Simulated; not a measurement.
# Charge state −1 of Mg_i (6-fold void) in MgS (F-43m), part 2 of 2

One charge state (−1) of a self-interstitial in MgS (F-43m), run in a cell of 54 host atoms with 1 Mg put in.

Plane-wave PAW DFT, r2SCAN; relaxation and single points of a defect supercell at fixed charge in a uniform background.

So far: Starting point; Geometry, r2SCAN.

**3. Single point on the relaxed structure**

Level of this step: plane-wave PAW DFT, r2SCAN; single point of a charged defect supercell on the structure relaxed with r2SCAN; PAW set soft_1.

The relaxed structure is kept and the sampling changed to a 2×2×2 shifted mesh. This run also reports how far each state near the gap is spread, and the spin density at the nuclei.

The sampling is now a 2×2×2 shifted mesh.

Input file qm1_M1.point/input.yaml:

```yaml
crystal:
  checkpoint: "../qm1_M1.relax.run"
  host: checkpoint
total_charge: -1
basis:
  ecutwfc: 500
  xc_grid: 2
hamiltonian:
  xc: r2scan
  pseudopotentials: { kind: paw, paw: { folder: soft_1 } }
kpoints:
  mp_grid: { grid: [2, 2, 2], shift: [0.5, 0.5, 0.5] }
magnetization:
  spin_polarized: true
  initial_magnetization: 1
  spin_locking: { lock_magnetization: hard }
scf:
  occupations: { method: fermi_dirac, width: 0.01 }
  max_iter: 100
output:
  forces: true
  eigenvalues: true
  charged_corrections:
    epsilon: 4.14
    static_epsilon: 6.73
    defect_position: [0.708333, 0.208333, 0.208333]
  eigenstates: { localisation: true }
  populations: true
  efg: {}
checkpoint:
  read: "../qm1_M1.relax.run"
  write: "../qm1_M1.point.run"
  compress: false
  write_wavefunctions: false
  write_every: 100000
```

Run with:

```sh
$ dft run input.yaml --threads 4 --pin off --max-ram 15073MiB --backend cpu --events-out ev --progress --plain --runs-dir out
```

Numbers of over 12 decimals in the logs are rounded to 6 here.

The log of the run:

```text
[...]
crystal.checkpoint: the structure is that of <dir>, a `relax` run, at its step 25: its result, under r2scan at a charge of -1 e; 55 atoms read, 0 with a starting moment; crystal.structure_sha256 for this input is
[...]
Crystal: 55 atoms, lattice volume = 1226.153 Å³
Basis set: ecut = 500 eV, 30923 PW (Γ), exchange–correlation on 180×180×180 points (8 copies of the dense FFT grid, shifted against one another)
Bands: 277, of which v1, the nominal top of the filled ones, is band 222 counted from 1 (221 counted from 0)
Symmetry: 1 space group operations
[...]
k-points: 4 of 8 (time reversal used)
[...]
Stability of the state it starts from, as read at its close in the collinear treatment: not read, because the mixer in use, unlike msr1, does not test its closes by its own steps (another_mixer); its run was given moments
Starting moments: Σ|m| = 1 μB on 55 of 55 sites; this step starts from the density that it was given
[...]
SCF iter  11: F=-78473.814595 eV  HF=-78473.814595 eV  |F-HF|=5.30e-9  |Δ(HF+E_count)|=   2.64e-8  Δρ=2.94e-7 (↑2.94e-7 ↓2.79e-7)  dr2=4.43e-9  dr2_τ=4.45e-11  dr2_m=9.07e-11  M=1.000 μB ∫|m|=1.097 μB  ethr=3.24e-12  ⟨swp⟩=3.4  Hψ=5074  notcnv=0
SCF 1 converged in 11 iterations: F = -78473.814595 eV  dr2 = 4.43e-9
[...]
this state was not tested for a lower state beside it, because the mixer in use, unlike msr1, does not test its closes by its own steps (another_mixer; see scf.mixing.algorithm and scf.lower_state_search)
SCF converged after 11 iterations
Magnetization: 1.0000 μB (222.0000 up, 221.0000 down)
Absolute magnetization: 1.0917 μB (∫|ρ↑−ρ↓|, with the PAW one-centre terms)
[...]
Per-site moments (μB) at R_I (Å): [(0.029385, 0.991083), (0.025660, 1.009561), (0.00135107, 0.980756), [... 52 left out ...]
Free energy (F): -78473.814595 eV
[...]
Internal energy: -78473.814595 eV  (E = F + TS)
E sigma→0 (E₀):  -78473.814595 eV
Fermi energy:    7.012160 (↑ 7.084690, ↓ 7.004003) eV
[...]
--- Forces (eV/Å), atoms counted from 1 ---
  atom   1  Mg    -0.00947456     0.01989195     0.01987013
  atom   2  S      0.01942014     0.03661418     0.03583823
  [... 24 atoms left out ...]
  atom  27  Mg    -0.00731766     0.00993256     0.01035579
  atom  28  S      0.04736539     0.02590471     0.02475666
  [... 9 atoms left out ...]
  atom  38  S     -0.05673934    -0.06145889    -0.06123670
  atom  39  Mg     0.00248063    -0.01745462     0.02323091
  atom  40  S      0.02728601     0.05051117     0.02105795
  [... 2 atoms left out ...]
  atom  43  Mg     0.00206035     0.02118796    -0.01755018
  atom  44  S      0.02265916     0.01836120     0.04900755
  atom  45  Mg    -0.02275033    -0.02250679    -0.02062549
  [... 9 atoms left out ...]
  atom  55  Mg     0.01311437    -0.00856073    -0.00856764
  max |Σ_I F_I| component: 8.93e-3 eV/Å
--- PAW observables at the nuclei: V_zz in 10²¹ V/m², potentials from the cell's mean, atoms counted from 1 ---
  [... 2 lines on atoms farther from the defect left out ...]
  atom   2  S  V_zz =    +1.782992   η = 0.5555   by run symmetry: allowed
            electrostatic potential = -1629.914421 V   contact ρ = 19865.105300 e/Å³   contact ρ_s (e/Å³): all electrons +1.180645, valence +1.156676
  [... 48 lines on atoms farther from the defect left out ...]
  atom  27  Mg V_zz =    +0.969039   η = 0.5539   by run symmetry: allowed
[...]
atom  28  S  V_zz =    -0.508475   η = 0.1928   by run symmetry: allowed
[...]
atom  38  S  V_zz =    +2.688186   η = 0.1496   by run symmetry: allowed
[...]
atom  39  Mg V_zz =    +1.820394   η = 0.3098   by run symmetry: allowed
[...]
atom  40  S  V_zz =    +2.243938   η = 0.0977   by run symmetry: allowed
[...]
atom  43  Mg V_zz =    +1.814954   η = 0.3128   by run symmetry: allowed
[...]
atom  44  S  V_zz =    +2.245774   η = 0.0992   by run symmetry: allowed
[...]
atom  45  Mg V_zz =    +1.444909   η = 0.4364   by run symmetry: allowed
[...]
atom  55  Mg V_zz =    -1.688401   η = 0.4323   by run symmetry: allowed
[...]
--- Charged-cell corrections in eV (Makov–Payne, q = -1.000 e, ε = 4.140 of the electrons, 6.730 with the ions) ---
[...]
E_corr1          = +0.469295  (monopole, q²α_M/2εL)
  F Makov-Payne    = n/a  (the rows are of the electrons' constant alone; dft place-levels tells what screens the charge)
[...]
--- Band table (eV; the first three rows and the last of 8) ---
[...]
[... further k-points left out ...]
--- Löwdin populations: 55 sites ---
  site symbol       q [e]    m [muB]
     0     Mg      8.6473     0.1027
     1      S      7.3184     0.0219
  [... 24 atoms left out ...]
    26     Mg      8.6217     0.0006
    27      S      7.3254     0.0012
  [... 9 atoms left out ...]
    37      S      7.3044     0.0038
    38     Mg      8.6907     0.0011
    39      S      7.3099     0.0025
  [... 2 atoms left out ...]
    42     Mg      8.6902     0.0011
    43      S      7.3099     0.0025
    44     Mg      8.6478     0.0016
  [... 9 atoms left out ...]
    54     Mg      8.6853     0.0037
  spilling = 0.010743 (of n_electrons = 443.000000)
```

Elapsed: 7.1 min, on 4 threads of Arm Neoverse V1, shared host; peak memory 8.4 GiB.

Reading the cycles: dr2 is the Hartree energy of the density residual (eV), the measure of convergence; HF is the Harris–Foulkes estimate of the energy, which meets the free energy F at convergence.

Under r2SCAN at a 2×2×2 shifted mesh the largest force component on this structure is 0.06 eV/Å.

States next to the filling edge at the first k-point, on the run's own zero (eigenstates.tsv). The participation number counts the atoms that a state is spread over, of 55; bands count from 0.

| spin | band | energy (eV) | occupation | participation | largest share on | share |
| --- | --- | --- | --- | --- | --- | --- |
| down | 215 | 2.767 | 1.00 | 22.8 | S46 | 0.08 |
| down | 216 | 2.829 | 1.00 | 15.1 | S10 | 0.16 |
| down | 217 | 2.878 | 1.00 | 13.5 | S26 | 0.12 |
| down | 218 | 3.081 | 1.00 | 13.6 | S38 | 0.15 |
| down | 219 | 3.106 | 1.00 | 12.5 | S10 | 0.15 |
| down | 220 | 6.573 | 1.00 | 14.6 | Mg39 | 0.11 |
| down | 221 | 7.337 | 0.00 | 45.4 | Mg19 | 0.06 |
| down | 222 | 7.739 | 0.00 | 36.7 | Mg19 | 0.07 |
| down | 223 | 7.814 | 0.00 | 45.2 | Mg7 | 0.04 |
| down | 224 | 7.930 | 0.00 | 50.5 | Mg17 | 0.03 |
| down | 225 | 8.122 | 0.00 | 41.1 | Mg55 | 0.06 |
| up | 216 | 2.819 | 1.00 | 15.2 | S10 | 0.15 |
| up | 217 | 2.866 | 1.00 | 13.6 | S26 | 0.12 |
| up | 218 | 3.072 | 1.00 | 13.6 | S38 | 0.15 |
| up | 219 | 3.098 | 1.00 | 12.3 | S10 | 0.16 |
| up | 220 | 6.397 | 1.00 | 12.5 | Mg1 | 0.17 |
| up | 221 | 6.567 | 1.00 | 15.4 | Mg39 | 0.11 |
| up | 222 | 7.484 | 0.00 | 45.9 | Mg19 | 0.04 |
| up | 223 | 7.802 | 0.00 | 45.2 | Mg3 | 0.04 |
| up | 224 | 7.879 | 0.00 | 47.2 | Mg41 | 0.04 |
| up | 225 | 8.090 | 0.00 | 40.6 | Mg55 | 0.05 |
| up | 226 | 8.144 | 0.00 | 46.3 | Mg17 | 0.04 |

Under r2SCAN at the first k-point of a 2×2×2 shifted mesh, the highest filled state is spin down, spread over 15 of 55 atoms, and the lowest empty one, 0.76 eV above it, is spin down, spread over 45 of 55 atoms.

Valence electrons by atom (Löwdin), nearest atoms first, with the excess over far atoms of the same element, which can also hold differences between inequivalent host sites (the log counts sites from 0):

| atom | distance from the centre (Å) | electrons | excess |
| --- | --- | --- | --- |
| Mg55 | 1.08 | 8.685 | 0.107 |
| Mg45 | 2.24 | 8.648 | 0.069 |
| Mg39 | 2.25 | 8.691 | 0.112 |
| Mg43 | 2.25 | 8.690 | 0.112 |
| S40 | 2.45 | 7.310 | -0.012 |
| S44 | 2.46 | 7.310 | -0.012 |
| S38 | 2.56 | 7.304 | -0.018 |
| Mg27 | 3.44 | 8.622 | 0.043 |

The atoms' spheres hold 0.27 of the 1 μB, none over 0.03 μB.

Isotropic hyperfine couplings from the contact spin densities (Fermi contact term with core polarisation, no dipolar part), the largest:

| atom | isotope | distance from the centre (Å) | contact spin density (e/Å³) | A (MHz) |
| --- | --- | --- | --- | --- |
| S2 | 33S | 3.52 | 1.18 | 60.1 |
| S24 | 33S | 5.34 | 0.769 | 39.1 |
| S32 | 33S | 5.35 | 0.768 | 39.1 |
| S6 | 33S | 5.47 | 0.730 | 37.2 |
| S14 | 33S | 5.47 | 0.730 | 37.1 |
| S36 | 33S | 6.75 | 0.571 | 29.1 |
| Mg1 | 25Mg | 4.09 | 0.617 | -25.0 |
| Mg19 | 25Mg | 6.08 | 0.570 | -23.1 |
| S40 | 33S | 2.45 | 0.147 | 7.5 |
| S44 | 33S | 2.46 | 0.147 | 7.5 |

From the caveats of place-levels on the r2SCAN run of this state at a 2×2×2 shifted mesh, each cut to its opening words:

- charge −1 (1 μB): it parts from the run at its places by a charge that spreads by about 2.3 Å along one vector (1.7 Å or more is wide), by the spins about the atoms, where the [...]
- charge −1 (1 μB): the far atoms show a dipole or second moment of the defect's charge, for which the correction takes or leaves out 0.427 eV: further moments aren't read, and [...]
- charge −1 (1 μB): flagged: stability check not made

**4. Summary of results**

```json
{
 "charge": "−1",
 "total moment": "1.00 μB, locked in the input",
 "energy gained in the first finished relaxation of this state as set up": "3.00 eV, from the start as set up",
 "largest displacement from the places given at the start": "1.08 Å",
 "neighbours of Mg55": "S 2.43, S 2.45, S 2.48, S 2.48, Mg 2.76, Mg 2.76, Mg 2.80 Å",
 "highest filled state at the first k-point": "spin down, spread over 15 of 55 atoms",
 "lowest empty state at the first k-point": "0.76 eV above it, spin down, spread over 45 of 55 atoms"
}
```

At charge −1 the cell relaxes by 3.00 eV from its start (a figure that depends in part on that start) in its first finished relaxation; after the last one (r2SCAN) atoms stand up to 1.08 Å from the places given at the start; at the first k-point the highest filled state is spread over 15 of 55 atoms and the lowest empty one lies 0.76 eV above it. place-levels (r2SCAN) holds charge −1 at 1 μB, and puts (0/−1) at 4.48 eV above the valence top, with a gap of 4.14 eV. The energy fell by 3.003 eV from the randomly displaced start; against the sites as typed, Mg55 ends farthest off, by 1.08 Å, once the mean shift is taken out. Mg55 ends 1.08 Å from where it was put, so the defect's name tells the start alone. Against a neutral run at the same places, place-levels reads the difference in charge as wide (2.26 Å where it is widest against the cell, wide from 1.70 Å); the carrier so read can be that of either run. Under r2SCAN the spin or a carrier reads as spread out; as far as it is, those hyperfine couplings shrink as the cell grows and aren't those of a centre alone. Keep in mind: r2SCAN makes the gap too small and tends to spread out bound carriers.

[Logs are printed without paths, hosts, clocks, repeated set-up lines and the standing remarks that a program may print on its own settings, such as how far it seeks lower states.]

[Hosts, paths, dates, database ids (printed as entryN), source tags and the programs' standing remarks are cut or masked in the printed files.]

[A defect's name tells the site on which it was built; relaxed atoms can leave that site.]

[For some hosts the program warned that the k-mesh of the response run may be too coarse for force constants and the static dielectric constant; such warnings are not shown here.]
